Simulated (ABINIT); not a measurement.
A series of runs on PtSe2 (P-3m1).

```cif
data_structure
_symmetry_space_group_name_H-M 'P 1'
_symmetry_Int_Tables_number 1
_cell_length_a 3.7173
_cell_length_b 3.7173
_cell_length_c 5.8201
_cell_angle_alpha 90.000
_cell_angle_beta 90.000
_cell_angle_gamma 120.000
_cell_volume 69.65
loop_
_atom_site_label
_atom_site_type_symbol
_atom_site_fract_x
_atom_site_fract_y
_atom_site_fract_z
_atom_site_occupancy
Pt1 Pt 0.00000 0.00000 0.00000 1
Se2 Se 0.66667 0.33333 0.78077 1
Se3 Se 0.33333 0.66667 0.21923 1
```

The cell is the Materials Project's (PBE, PBE+U or r2SCAN) relaxed one; the ions were relaxed with ABINIT. Spin-orbit coupling is left out unless a run names it.

The lowest empty G0W0 level at several points, above the valence top. One mesh (3×3×2), Godby-Needs plasmon pole, 125 bands in every cell; hydrostatic strain per length. The ions were relaxed in each strained cell. Program: ABINIT 10.8.3.

| run | strain (%) | valley at (0.000, 0.000, 0.500) (eV) | valley at Γ (eV) | valley at (0.333, 0.333, 0.000) (eV) |
| --- | --- | --- | --- | --- |
| -4 % | -4 | 3.299 | 2.744 | 0.809 |
| -3 % | -3 | 3.363 | 2.894 | 0.984 |
| -2 % | -2 | 3.414 | 3.018 | 1.144 |
| +0 % | 0 | 3.498 | 3.215 | 1.436 |
| +1 % | 1 | 3.534 | 3.296 | 1.574 |
| +2 % | 2 | 3.553 | 3.353 | 1.695 |
| +3 % | 3 | 3.571 | 3.402 | 1.809 |

Fit the last column against the strain by a parabola and predict the withheld run, -1 % (strain = -1). How good is the prediction?

A parabola y = a + b x + c x² by least squares on 7 rows; the slopes between neighbouring rows, +0.1750, +0.1600, +0.1460, +0.1380, +0.1210 and +0.1140 eV per %, show how far the series bends.

valley at (0.333, 0.333, 0.000): 1.439 +0.1379 x −0.0048 x² eV, with an r.m.s. residual of 0.002 eV. It predicts 1.296 eV; the run gave 1.298 eV, a miss of +0.002 eV, 0 % of the range of the series. The prediction is good.

At zero strain the slopes are +35 ((0.000, 0.000, 0.500)), +85 (Γ) and +138 ((0.333, 0.333, 0.000)) meV per %, which makes volume deformation potentials of 1.2, 2.8 and 4.6 eV against the valence top.

Limits: not at the basis limit; no spin polarisation; d states lean on the start; no spin-orbit coupling; coarse k mesh.

Measured cost of this study's runs, whether or not they are used above (ABINIT, LDA, PtSe2, 3 atoms, cutoff 48 Ha), on shared hosts:

| run | k-mesh | bands | screening cutoff | frequencies | hardware | runs | wall time |
| --- | --- | --- | --- | --- | --- | --- | --- |
| SCF | 6×6×4 | – | – | – | 8 MPI ranks of Arm Neoverse V2 | 8 | 39 to 42 s each |
| states at fixed density | 3×3×2 | 137 | – | – | 6 MPI ranks of Arm Neoverse V2 | 8 | 32 to 36 s each |
| screening | 3×3×2 | 125 | 4 Ha to 4.6 Ha | plasmon pole | 8 MPI ranks of Arm Neoverse V2 | 8 | 19 to 20 s each |
| G0W0 self-energy | 3×3×2 | 125 | 4 Ha to 4.6 Ha | plasmon pole | 8 MPI ranks of Arm Neoverse V2 | 8 | 5.3 to 6.9 s each |

Each time is that of one step. Some steps read the files of earlier runs, which need not all be listed here.

[Paths, hosts, dates, memory and timing lines, banners, echoed tables and standing remarks are left out of the program output.]

[Logs are printed without paths, hosts, clocks, repeated set-up lines and the standing remarks that a program may print on its own settings, such as how far it seeks lower states.]

[Runs of the session that timed out or met a known fault of the program may be left out.]

[Hosts, paths, dates, database ids (printed as entryN), source tags and the programs' standing remarks are cut or masked in the printed files.]

[G0W0 gaps are taken among the corrected bands and points alone; a level outside them can change the order at an edge.]

[Where the unnamed code stands beside ABINIT at settings called matched, ABINIT's density can come from a denser mesh and the files from another edition; pairs whose starting gaps differed by over 0.03 eV were left out, so agreement reads better than it is.]
